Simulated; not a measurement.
## V_F (−1) in a 80-atom cell of BaLiF3 (Pm-3m)

Aim: the structure, spin and electronic states of V_F in BaLiF3 (Pm-3m) with charge −1. The model is a cell of 80 host atoms with 1 F taken out.

Main program and level: unnamed code; plane-wave PAW DFT, PBEsol and PBE0 form with 0.372 exact exchange; relaxation and single points of a defect supercell at fixed charge in a uniform background.

This is a report of a sequence of runs, with most program output left out.

## Step 1: Starting point

The cell holds 79 atoms: 16 Ba, 16 Li and 47 F. Its edges and angles: a = 11.197 Å, b = 11.197 Å, c = 11.197 Å, α = 60.0°, β = 60.0°, γ = 60.0°. It derives from BaLiF3 (space group Pm-3m). Nearest the centre at fractional (0.500, 0.250, 0.750): Li14 at 1.98 Å, Li53 at 1.98 Å, Ba12 at 2.80 Å, F8 at 2.80 Å, Ba41 at 2.80 Å, F59 at 2.80 Å, F40 at 2.80 Å, Ba52 at 2.80 Å. The cell carries charge −1.

Structure file:

The host's dielectric constants go in as inputs: 2.69 for the electrons alone, 15.66 with the ions, computed on the host (DFPT, PBEsol).

The cell's shortest repeat is 11.2 Å.

## Step 2: Relaxing the atoms, PBEsol

Each atom starts 0.05 Å or so off its site in a random direction: a symmetric start keeps its symmetry, and would miss off-centre moves and Jahn–Teller distortions. Forces are taken at the zone centre alone. The cell holds 1 electron more than the neutral one, with a uniform background that keeps it neutral on the whole.

Contents of qm1.relax/input.yaml:

```yaml
crystal:
  lattice:
    - [0.0, 3.95861044, 3.95861044]
    - [3.95861044, 0.0, 3.95861044]
    - [3.95861044, 3.95861044, 0.0]
  atoms:
    - { symbol: Ba, position: [0.0, 0.0, 0.0] }
    - { symbol: Ba, position: [0.5, 0.5, 0.5] }
    - { symbol: Li, position: [0.25, 0.25, 0.25] }
    - { symbol: Li, position: [0.75, 0.75, 0.75] }
    - { symbol: F, position: [0.0, 0.5, 0.5] }
    - { symbol: F, position: [0.5, 0.0, 0.0] }
    - { symbol: F, position: [0.0, 0.0, 0.5] }
    - { symbol: F, position: [0.5, 0.5, 0.0] }
    - { symbol: F, position: [0.0, 0.5, 0.0] }
    - { symbol: F, position: [0.5, 0.0, 0.5] }
  supercell: [2, 2, 2]
  defects: [{ vacancy: 54 }]
total_charge: -1
basis:
  ecutwfc: 420
  xc_grid: 2
hamiltonian:
  xc: pbesol
kpoints:
  mp_grid: { grid: [1, 1, 1] }
scf:
  occupations: { method: fixed }
  max_iter: 80
output:
  forces: true
  charged_corrections:
    epsilon: 2.69
    static_epsilon: 15.66
    defect_position: [0.5, 0.25, 0.75]
relax:
  f_tol: 0.02
  max_steps: 60
  random_displacement: { amplitude: 0.05, seed: 6329 }
checkpoint:
  write: "../qm1.relax.run"
  compress: false
  write_wavefunctions: true
  write_every: 100000
```

Launch:

```bash
dft run input.yaml --threads 32 --pin off --max-ram 131891MiB --backend cuda --events-out ev --progress --plain --runs-dir out
```

Elapsed: 3.1 s, on 1 × NVIDIA GB200 with 32 threads of Arm Neoverse V2, shared host; peak memory 1.5 GiB.

Relaxation path:

| step | energy less that of the first step (eV) | largest force component (eV/Å) |
| --- | --- | --- |
| 1 | 0.0000 | 0.5438 |
| 2 | -0.1308 | 0.8172 |
| 3 | -0.5494 | 0.0448 |
| 4 | -0.5548 | 0.0084 |

The atoms that moved most (Å, from the sites as typed, ahead of the random displacement, the mean shift of all atoms taken out):

| atom | dx | dy | dz | length |
| --- | --- | --- | --- | --- |
| F49 | 0.054 | 0.007 | 0.001 | 0.054 |
| F59 | -0.053 | 0.007 | 0.000 | 0.053 |
| F56 | -0.052 | 0.000 | -0.007 | 0.053 |
| F40 | 0.051 | -0.009 | 0.000 | 0.052 |
| F76 | 0.051 | -0.001 | 0.007 | 0.052 |
| F8 | 0.051 | -0.001 | -0.006 | 0.051 |
| F57 | -0.051 | 0.000 | 0.008 | 0.051 |
| F58 | -0.050 | -0.007 | 0.001 | 0.050 |

The largest force component ends at 0.0084 eV/Å, within the tolerance of 0.02 eV/Å. The energy fell by 0.55 eV, counted from the randomly displaced start.

Neighbours of the ideal centre at the end:

| atom | distance (Å) |
| --- | --- |
| Li14 | 1.957 |
| Li53 | 1.966 |
| Ba52 | 2.754 |
| Ba70 | 2.755 |
| Ba12 | 2.759 |
| Ba41 | 2.761 |
| F76 | 2.834 |
| F49 | 2.838 |
| F40 | 2.838 |
| F8 | 2.839 |
| F57 | 2.842 |
| F58 | 2.844 |
| F59 | 2.845 |
| F56 | 2.848 |

## Step 3: Single point on the relaxed structure

The relaxed structure is kept and the sampling changed to a 2×2×2 shifted mesh. This run also reports how far each state near the gap is spread.

The sampling is now a 2×2×2 shifted mesh.

Contents of qm1.semi/input.yaml:

```yaml
crystal:
  checkpoint: "../qm1.relax.run"
  host: checkpoint
total_charge: -1
basis:
  ecutwfc: 420
  xc_grid: 2
hamiltonian:
  xc: pbesol
kpoints:
  mp_grid: { grid: [2, 2, 2], shift: [0.5, 0.5, 0.5] }
scf:
  occupations: { method: fixed }
  max_iter: 80
output:
  forces: true
  charged_corrections:
    epsilon: 2.69
    static_epsilon: 15.66
    defect_position: [0.5, 0.25, 0.75]
  eigenvalues: true
  eigenstates: { localisation: true }
checkpoint:
  read: "../qm1.relax.run"
  write: "../qm1.semi.run"
  compress: false
  write_wavefunctions: false
  write_every: 100000
```

The job ended after 3.6 s (1 × NVIDIA GB200 with 32 threads; peak memory 1.7 GiB).

Under PBEsol at a 2×2×2 shifted mesh the largest force component on this structure is 0.15 eV/Å, so it isn't at rest in these settings.

From eigenstates.tsv, first k-point; energies on the run's zero. The participation number counts the atoms that a state is spread over, of 79; bands count from 0.

| spin | band | energy (eV) | occupation | participation | largest share on | share |
| --- | --- | --- | --- | --- | --- | --- |
| both | 263 | 4.803 | 2.00 | 37.2 | F40 | 0.04 |
| both | 264 | 4.819 | 2.00 | 41.7 | F64 | 0.04 |
| both | 265 | 4.825 | 2.00 | 32.2 | F15 | 0.07 |
| both | 266 | 4.897 | 2.00 | 50.0 | F15 | 0.03 |
| both | 267 | 4.898 | 2.00 | 47.2 | F55 | 0.04 |
| both | 268 | 11.275 | 2.00 | 13.6 | Li53 | 0.14 |
| both | 269 | 11.780 | 0.00 | 43.7 | Ba31 | 0.04 |
| both | 270 | 11.919 | 0.00 | 44.2 | Li53 | 0.04 |
| both | 271 | 12.933 | 0.00 | 30.1 | Ba52 | 0.09 |
| both | 272 | 12.947 | 0.00 | 34.3 | Ba52 | 0.07 |
| both | 273 | 12.988 | 0.00 | 34.9 | Ba22 | 0.08 |

Under PBEsol at the first k-point of a 2×2×2 shifted mesh, the highest filled state is spread over 14 of 79 atoms, and the lowest empty one, 0.50 eV above it, is spread over 44 of 79 atoms.

## Step 4: Geometry, PBE0 form with 0.372 exact exchange

A change of functional changes the forces, most of all where a carrier localises, so the structure is relaxed again under PBE0 form with 0.372 exact exchange.

The sampling is now the zone centre alone.

Contents of qm1.hrelax/input.yaml:

```yaml
crystal:
  checkpoint: "../qm1.relax.run"
  host: checkpoint
total_charge: -1
basis:
  ecutwfc: 420
  xc_grid: 2
hamiltonian:
  xc: { preset: pbe0, exx: 0.372 }
kpoints:
  mp_grid: { grid: [1, 1, 1] }
scf:
  occupations: { method: fixed }
  max_iter: 80
output:
  forces: true
  charged_corrections:
    epsilon: 2.69
    static_epsilon: 15.66
    defect_position: [0.5, 0.25, 0.75]
relax:
  f_tol: 0.03
  max_steps: 40
  escape_saddle: false
checkpoint:
  read: "../qm1.relax.run"
  write: "../qm1.hrelax.run"
  compress: false
  write_wavefunctions: true
  write_every: 100000
```

Elapsed: 18 s, on 1 × NVIDIA GB200 with 32 threads; peak memory 1.9 GiB.

Relaxation path:

| step | energy less that of the first step (eV) | largest force component (eV/Å) |
| --- | --- | --- |
| 1 | 0.0000 | 0.2056 |
| 2 | 0.4482 | 0.9788 |
| 3 | -0.0321 | 0.1446 |
| 4 | -0.0461 | 0.0204 |
| 5 | -0.0461 | 0.0204 |

Relaxation step 2 was tried and not accepted.

The atoms that moved most (Å):

| atom | dx | dy | dz | length |
| --- | --- | --- | --- | --- |
| F8 | 0.025 | 0.001 | -0.019 | 0.031 |
| F58 | -0.025 | -0.018 | -0.001 | 0.031 |
| F76 | 0.025 | 0.001 | 0.018 | 0.031 |
| Li14 | -0.031 | 0.001 | -0.001 | 0.031 |
| F57 | -0.025 | 0.000 | 0.017 | 0.031 |
| F59 | -0.024 | 0.018 | 0.000 | 0.030 |
| F56 | -0.024 | 0.000 | -0.018 | 0.030 |
| Li53 | 0.030 | 0.000 | 0.000 | 0.030 |

The largest force component ends at 0.0204 eV/Å, within the tolerance of 0.03 eV/Å. The energy fell by 0.05 eV.

Neighbours of the ideal centre at the end:

| atom | distance (Å) |
| --- | --- |
| Li14 | 1.926 |
| Li53 | 1.937 |
| Ba52 | 2.735 |
| Ba70 | 2.735 |
| Ba41 | 2.740 |
| Ba12 | 2.740 |
| F76 | 2.865 |
| F40 | 2.867 |
| F49 | 2.867 |
| F8 | 2.870 |
| F57 | 2.872 |
| F58 | 2.875 |
| F59 | 2.875 |
| F56 | 2.877 |

## Step 5: Levels and charges at this geometry

This run also reports how far each state near the gap is spread.

Contents of qm1.hyb/input.yaml:

```yaml
crystal:
  checkpoint: "../qm1.hrelax.run"
  host: checkpoint
total_charge: -1
basis:
  ecutwfc: 420
  xc_grid: 2
hamiltonian:
  xc: { preset: pbe0, exx: 0.372 }
kpoints:
  mp_grid: { grid: [1, 1, 1] }
scf:
  occupations: { method: fixed }
  max_iter: 80
output:
  forces: true
  charged_corrections:
    epsilon: 2.69
    static_epsilon: 15.66
    defect_position: [0.5, 0.25, 0.75]
  eigenvalues: true
  eigenstates: { localisation: true }
checkpoint:
  read: "../qm1.hrelax.run"
  write: "../qm1.hyb.run"
  compress: false
  write_wavefunctions: false
  write_every: 100000
```

Wall time 5.1 s (1 × NVIDIA GB200 with 32 threads); peak memory 2 GiB; 18 s of CPU time.

Under PBE0 form with 0.372 exact exchange at the zone centre alone, the highest filled state is spread over 9 of 79 atoms, and the lowest empty one, 2.69 eV above it, is spread over 44 of 79 atoms.

From the caveats of place-levels on the PBE0 form with 0.372 exact exchange run of this state at the zone centre alone, each cut to its opening words:

- charge −1: how wide its charge is, is not read beside other atoms or cores, and a band state would take no correction
- charge −1: its only k-point is the zone centre, where a defect's energies can be off by tenths of an eV or more

## Step 6: What came out

| Item | Value |
| --- | --- |
| charge | −1 |
| total moment | none, the run has no spin polarisation |
| energy gained in the first finished relaxation of this state as set up | 0.55 eV, from the randomly displaced start |
| largest displacement from the ideal sites (PBE0 form with 0.372 exact exchange) | 0.08 Å, counted against the far atoms |
| atoms nearest to the centre (PBE0 form with 0.372 exact exchange) | Li 1.93, Li 1.94, Ba 2.73, Ba 2.74, Ba 2.74, Ba 2.74 Å |
| correction by place-levels, image charge and alignment (PBE0 form with 0.372 exact exchange) | 0.23 eV |
| highest filled state at the first k-point (PBEsol, 2×2×2 shifted mesh) | spread over 14 of 79 atoms |
| lowest empty state at the first k-point (PBEsol, 2×2×2 shifted mesh) | 0.50 eV above it, spread over 44 of 79 atoms |
| highest filled state at the first k-point (PBE0 form with 0.372 exact exchange, zone centre alone) | spread over 9 of 79 atoms |
| lowest empty state at the first k-point (PBE0 form with 0.372 exact exchange, zone centre alone) | 2.69 eV above it, spread over 44 of 79 atoms |

In words: At charge −1 the cell relaxes by 0.55 eV from its start (a figure that depends in part on that start) in its first finished relaxation; after the last one (PBE0 form with 0.372 exact exchange) atoms stand up to 0.08 Å from the ideal sites; at the first k-point (PBEsol, 2×2×2 shifted mesh) the highest filled state is spread over 14 of 79 atoms and the lowest empty one lies 0.50 eV above it. place-levels (PBE0 form with 0.372 exact exchange) holds charge −1 at 0 μB, and puts (0/−1) at 9.67 eV above the valence top, with a gap of 10.93 eV. The energy fell by 0.555 eV from the randomly displaced start; against the sites as typed, F49 ends farthest off, by 0.05 Å, once the mean shift is taken out. Under PBEsol at a 2×2×2 shifted mesh the largest force component on this structure is 0.15 eV/Å, so it isn't at rest in these settings. Under PBE0 form with 0.372 exact exchange, first to last step the energy falls by 0.046 eV; the largest move, 0.031 Å, is that of F8 and 3 other atoms alike. Limits (PBE0 form with 0.372 exact exchange results): sampling at the zone centre alone can move energies of charged and open-shell states by tenths of an eV or more in cells of this size; spin–orbit coupling, which can matter with heavy atoms, is left out.

[Logs are printed without paths, hosts, clocks, repeated set-up lines and the standing remarks that a program may print on its own settings, such as how far it seeks lower states.]

[Hosts, paths, dates, database ids (printed as entryN), source tags and the programs' standing remarks are cut or masked in the printed files.]

[A defect's name tells the site on which it was built; relaxed atoms can leave that site.]

[For some hosts the program warned that the k-mesh of the response run may be too coarse for force constants and the static dielectric constant; such warnings are not shown here.]
